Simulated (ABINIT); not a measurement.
# Mo (Im-3m): electron-phonon coupling

Wanted: the coupling constant λ of Mo (Im-3m) at ambient pressure.

Program: ABINIT 10.8.3. Level of theory: DFT PBE, scalar-relativistic, plane waves, PseudoDojo norm-conserving pseudopotentials. Results are calculated unless marked as measured.

## 1. Starting point

The structure is cubic, space group Im-3m (No. 229). Conventional cell: a = 3.147 Å, b = 3.147 Å, c = 3.147 Å, α = 90.00°, β = 90.00°, γ = 90.00°. Mo has 8 Mo at 2.73 Å nearest.

## 2. A first look

A first run with smearing and empty bands tells whether the crystal has a gap, which decides between fixed occupations and smearing later on.

probe.abi

```
# ground state
tolvrs 1.0d-08
prtden 1
prtwf 1

# basis, mesh and filling
ecut 36.0
ngkpt 8 8 8
nshiftk 1
shiftk 0.0 0.0 0.0
istwfk *1
occopt 7
tsmear 0.005
nband 13
nstep 100
diemac 9.0
prtebands 0
prtgsr 0

# cell and atoms
acell 5.149947249 5.149947249 5.149947249
rprim 
    -0.5773502692 0.5773502692 0.5773502692
    0.5773502692 -0.5773502692 0.5773502692
    0.5773502692 0.5773502692 -0.5773502692
ntypat 1
znucl 42
natom 1
typat 1
xred 
    0.0 0.0 0.0
pp_dirpath "./pseudo"
pseudos "Mo.upf"
```

The run is started by

```sh
$ OMP_NUM_THREADS=1 mpirun -n 8 abinit probe.abi > probe.log
```

Numbers of over 12 decimals in the logs are rounded to 6 here.

probe.abo, the main output file:

```text
[banners, grids, parts of the stress and lines that vanish by symmetry left out]
- input  file    -> probe.abi
- output file    -> probe.abo
- root for input  files -> probei
[...]
Symmetries : space group Im -3 m (#229); Bravais cI (body-center cubic)
[...]
mpw =        1094          nfft =       27000          nkpt =          29
[...]
== DATASET  1 ==================================================================
[...]
cutoff_energies: {ecut:  36.0, pawecutdg:  -1.0, }
[...]
ETOT  1  -70.235672926863    -7.024E+01 1.224E-01 1.016E+02
 ETOT  2  -70.270530204145    -3.486E-02 7.007E-03 3.117E+01
 ETOT  3  -70.277712046980    -7.182E-03 1.444E-02 3.729E-03
 ETOT  4  -70.277715170249    -3.123E-06 6.971E-04 6.747E-05
 ETOT  5  -70.277715185178    -1.493E-08 9.217E-04 1.983E-07
 ETOT  6  -70.277715185209    -3.195E-11 1.326E-04 2.555E-10
 At SCF step    6       vres2   =  2.55E-10 < tolvrs=  1.00E-08 =>converged.
[...]
sigma(1 1)= -1.28347884E-04  sigma(3 2)=  0.00000000E+00
  sigma(2 2)= -1.28347884E-04  sigma(3 1)=  0.00000000E+00
  sigma(3 3)= -1.28347884E-04  sigma(2 1)=  0.00000000E+00
[...]
convergence: {deltae: -3.195E-11, res2:  2.555E-10, residm:  1.326E-04, diffor: null, }
etotal    :  -7.02777152E+01
[...]
sigma(1 1)= -1.28347884E-04  sigma(3 2)=  0.00000000E+00
  sigma(2 2)= -1.28347884E-04  sigma(3 1)=  0.00000000E+00
  sigma(3 3)= -1.28347884E-04  sigma(2 1)=  0.00000000E+00
[...]
- sigma(1 1)= -3.77612512E+00  sigma(3 2)=  0.00000000E+00
- sigma(2 2)= -3.77612512E+00  sigma(3 1)=  0.00000000E+00
- sigma(3 3)= -3.77612512E+00  sigma(2 1)=  0.00000000E+00
[...]
fcart     -0.0000000000E+00 -0.0000000000E+00 -0.0000000000E+00
           strten     -1.2834788396E-04 -1.2834788396E-04 -1.2834788396E-04
================================================================================

[key lines of the parts left out:]
pressure_GPa:   3.7761E+00
```

It took 2.7 s on 8 MPI ranks of Arm Neoverse V2, shared host.

Numbers from this step:

- volume per atom: 15.58 Å³
- pressure: 3.776 GPa
- gap on the k-mesh: 0 eV

No gap opens on this mesh, so smearing is kept; the printed pressure holds the stress of the finite basis too.

## 3. Relaxation

The harmonic expansion needs vanishing forces, and a free crystal bears no stress, so cell and atoms are brought to rest. Stress is more sensitive to the basis than forces are: the last 3 Ha under the cutoff are smoothed with ecutsm, and the cutoff is raised above that of the later runs.

relax.abi

```
# relaxation
ionmov 2
optcell 2
dilatmx 1.08
ntime 40
tolmxf 1.0d-05
tolvrs 1.0d-14
prtwf 0
prtden 0
chksymtnons 0

# basis, mesh and filling
ecut 44.0
ecutsm 3.0
ngkpt 12 12 12
nshiftk 1
shiftk 0.0 0.0 0.0
istwfk *1
occopt 7
tsmear 0.01
nband 13
nstep 100
diemac 1000000.0
prtebands 0
prtgsr 0

# cell and atoms
acell 5.149947249 5.149947249 5.149947249
rprim 
    -0.5773502692 0.5773502692 0.5773502692
    0.5773502692 -0.5773502692 0.5773502692
    0.5773502692 0.5773502692 -0.5773502692
ntypat 1
znucl 42
natom 1
typat 1
xred 
    0.0 0.0 0.0
pp_dirpath "./pseudo"
pseudos "Mo.upf"
```

The run is started by

```sh
$ OMP_NUM_THREADS=1 mpirun -n 8 abinit relax.abi > relax.log
```

relax.abo, the main output file:

```text
[banners, grids, parts of the stress and lines that vanish by symmetry left out]
- input  file    -> relax.abi
- output file    -> relax.abo
- root for input  files -> relaxi
[...]
Symmetries : space group Im -3 m (#229); Bravais cI (body-center cubic)
[...]
mpw =        1878          nfft =       46656          nkpt =          72
[...]
== DATASET  1 ==================================================================
[...]
cutoff_energies: {ecut:  44.0, pawecutdg:  -1.0, }
[...]
ETOT  1  -70.235083522758    -7.024E+01 1.894E-01 1.669E+02
 ETOT  2  -70.274634982503    -3.955E-02 2.433E-02 3.565E+01
 ETOT  3  -70.279311839931    -4.677E-03 4.921E-03 4.668E-03
 ETOT  4  -70.279313245540    -1.406E-06 2.815E-03 8.945E-05
 ETOT  5  -70.279313255929    -1.039E-08 1.699E-03 4.029E-07
[...]
At SCF step    8       vres2   =  2.38E-15 < tolvrs=  1.00E-14 =>converged.
[...]
sigma(1 1)= -1.26455377E-04  sigma(3 2)=  0.00000000E+00
  sigma(2 2)= -1.26455377E-04  sigma(3 1)=  0.00000000E+00
  sigma(3 3)= -1.26455377E-04  sigma(2 1)=  0.00000000E+00
[...]
convergence: {deltae: -9.948E-14, res2:  2.377E-15, residm:  5.733E-04, diffor: null, }
etotal    :  -7.02793133E+01
[...]
ETOT  1  -70.278920423565    -7.028E+01 2.224E-04 3.893E+00
[...]
At SCF step    8       vres2   =  3.22E-16 < tolvrs=  1.00E-14 =>converged.
[...]
sigma(1 1)= -2.19595793E-05  sigma(3 2)=  0.00000000E+00
  sigma(2 2)= -2.19595793E-05  sigma(3 1)=  0.00000000E+00
  sigma(3 3)= -2.19595793E-05  sigma(2 1)=  0.00000000E+00
[...]
convergence: {deltae: -1.918E-12, res2:  3.216E-16, residm:  2.420E-06, diffor: null, }
etotal    :  -7.02794018E+01
[...]
ETOT  1  -70.279382583024    -7.028E+01 2.994E-06 1.774E-01
[...]
At SCF step    7       vres2   =  1.25E-15 < tolvrs=  1.00E-14 =>converged.
[...]
sigma(1 1)= -3.92294555E-07  sigma(3 2)=  0.00000000E+00
  sigma(2 2)= -3.92294555E-07  sigma(3 1)=  0.00000000E+00
  sigma(3 3)= -3.92294555E-07  sigma(2 1)=  0.00000000E+00
[...]
convergence: {deltae: -2.970E-12, res2:  1.248E-15, residm:  1.422E-07, diffor: null, }
etotal    :  -7.02794046E+01
[...]
ETOT  1  -70.279404626939    -7.028E+01 2.468E-07 5.901E-05
[...]
ETOT  5  -70.279404634281     4.974E-13 4.009E-08 1.296E-13
 ETOT  6  -70.279404634282    -1.407E-12 2.706E-08 5.388E-16
 At SCF step    6       vres2   =  5.39E-16 < tolvrs=  1.00E-14 =>converged.
[...]
sigma(1 1)= -1.25066606E-09  sigma(3 2)=  0.00000000E+00
  sigma(2 2)= -1.25066606E-09  sigma(3 1)=  0.00000000E+00
  sigma(3 3)= -1.25066606E-09  sigma(2 1)=  0.00000000E+00
[...]
convergence: {deltae: -1.407E-12, res2:  5.388E-16, residm:  2.706E-08, diffor: null, }
etotal    :  -7.02794046E+01
[...]
At Broyd/MD step   4, gradients are converged :
[...]
sigma(1 1)= -1.25066606E-09  sigma(3 2)=  0.00000000E+00
  sigma(2 2)= -1.25066606E-09  sigma(3 1)=  0.00000000E+00
  sigma(3 3)= -1.25066606E-09  sigma(2 1)=  0.00000000E+00
[...]
- sigma(1 1)= -3.67958659E-05  sigma(3 2)=  0.00000000E+00
- sigma(2 2)= -3.67958660E-05  sigma(3 1)=  0.00000000E+00
- sigma(3 3)= -3.67958658E-05  sigma(2 1)=  0.00000000E+00
[...]
fcart     -0.0000000000E+00 -0.0000000000E+00 -0.0000000000E+00
           strten     -1.2506660603E-09 -1.2506660638E-09 -1.2506660568E-09
================================================================================

[key lines of the parts left out:]
pressure_GPa:   3.6796E-05
Total energy (etotal) [Ha]= -7.02794046342824E+01
```

Elapsed: 20 s, on 8 MPI ranks.

Step by step:

```csv
step,energy less that of the first step (eV),largest force (eV/Å),volume (Å³)
1,0.0000,0.0000,15.58
2,-0.0024,0.0000,15.76
3,-0.0025,0.0000,15.80
4,-0.0025,0.0000,15.80
```

| conventional cell, symmetrised | before | after | change |
| --- | --- | --- | --- |
| a (Å) | 3.147 | 3.161 | +0.5 % |
| b (Å) | 3.147 | 3.161 | +0.5 % |
| c (Å) | 3.147 | 3.161 | +0.5 % |
| volume (Å³/atom) | 15.58 | 15.80 | +1.4 % |

The relaxed structure:

```xyz
1
Lattice="-1.5807 1.5807 1.5807 1.5807 -1.5807 1.5807 1.5807 1.5807 -1.5807" Properties=species:S:1:pos:R:3 pbc="T T T"
Mo    0.0000    0.0000    0.0000
```

This step gave:

```yaml
volume_per_atom: 15.80 Å³
pressure: 3.68e-5 GPa
```

The volume changes by +1.4 % in this run and stands +1.4 % from the first cell.

## 4. Self-consistent run for the response

The response is built on these wavefunctions, so the potential is converged far more tightly than an energy would need. Smearing stays on, as the first look found no gap above 0.3 eV.

gs.abi

```
# ground state
tolvrs 1.0d-16
prtden 1
prtwf 1

# basis, mesh and filling
ecut 36.0
ngkpt 12 12 12
nshiftk 1
shiftk 0.0 0.0 0.0
istwfk *1
occopt 7
tsmear 0.01
nband 13
nstep 100
diemac 1000000.0
prtebands 0
prtgsr 0

# cell and atoms
acell 5.173722897 5.173722897 5.173722897
rprim 
    -0.5773502692 0.5773502692 0.5773502692
    0.5773502692 -0.5773502692 0.5773502692
    0.5773502692 0.5773502692 -0.5773502692
ntypat 1
znucl 42
natom 1
typat 1
xred 
    0.0 0.0 0.0
pp_dirpath "./pseudo"
pseudos "Mo.upf"
```

The run is started by

```sh
$ OMP_NUM_THREADS=1 mpirun -n 8 abinit gs.abi > gs.log
```

gs.abo, the main output file:

```text
[banners, grids, parts of the stress and lines that vanish by symmetry left out]
- input  file    -> gs.abi
- output file    -> gs.abo
- root for input  files -> gsi
[...]
Symmetries : space group Im -3 m (#229); Bravais cI (body-center cubic)
[...]
mpw =        1144          nfft =       27000          nkpt =          72
[...]
== DATASET  1 ==================================================================
[...]
cutoff_energies: {ecut:  36.0, pawecutdg:  -1.0, }
[...]
ETOT  1  -70.234266396583    -7.023E+01 1.480E-01 1.016E+02
 ETOT  2  -70.273901157445    -3.963E-02 2.074E-01 2.341E+01
 ETOT  3  -70.279266967940    -5.366E-03 1.213E-02 2.797E-03
 ETOT  4  -70.279269127103    -2.159E-06 1.454E-03 9.515E-05
 ETOT  5  -70.279269147462    -2.036E-08 8.601E-04 3.334E-07
 ETOT  6  -70.279269147526    -6.447E-11 5.595E-04 2.421E-10
 ETOT  7  -70.279269147525     8.811E-13 3.115E-04 9.676E-12
 ETOT  8  -70.279269147523     2.260E-12 2.589E-04 8.764E-16
 ETOT  9  -70.279269147525    -2.373E-12 1.612E-04 1.522E-17
 At SCF step    9       vres2   =  1.52E-17 < tolvrs=  1.00E-16 =>converged.
[...]
sigma(1 1)=  1.93204530E-05  sigma(3 2)=  0.00000000E+00
  sigma(2 2)=  1.93204530E-05  sigma(3 1)=  0.00000000E+00
  sigma(3 3)=  1.93204530E-05  sigma(2 1)=  0.00000000E+00
[...]
convergence: {deltae: -2.373E-12, res2:  1.522E-17, residm:  1.612E-04, diffor: null, }
etotal    :  -7.02792691E+01
[...]
sigma(1 1)=  1.93204530E-05  sigma(3 2)=  0.00000000E+00
  sigma(2 2)=  1.93204530E-05  sigma(3 1)=  0.00000000E+00
  sigma(3 3)=  1.93204530E-05  sigma(2 1)=  0.00000000E+00
[...]
- sigma(1 1)=  5.68427352E-01  sigma(3 2)=  0.00000000E+00
- sigma(2 2)=  5.68427352E-01  sigma(3 1)=  0.00000000E+00
- sigma(3 3)=  5.68427352E-01  sigma(2 1)=  0.00000000E+00
[...]
fcart     -0.0000000000E+00 -0.0000000000E+00 -0.0000000000E+00
           strten      1.9320452981E-05  1.9320452981E-05  1.9320452981E-05
================================================================================

[key lines of the parts left out:]
pressure_GPa:  -5.6843E-01
```

The job ended after 5.1 s (8 MPI ranks).

Numbers from this step:

```yaml
pressure: -0.5684 GPa
```

The cell stands at -0.57 GPa: the relaxation ran with a smoothed and higher cutoff, and the difference is a stress of the finite basis.

(Part 1 of 5 ends here.)

[Host names and launcher messages were left out of these logs when they were recorded.]

[Logs are printed without paths, hosts, clocks, repeated set-up lines and the standing remarks that a program may print on its own settings, such as how far it seeks lower states.]

[Hosts, paths, dates, database ids (printed as entryN), source tags and the programs' standing remarks are cut or masked in the printed files.]
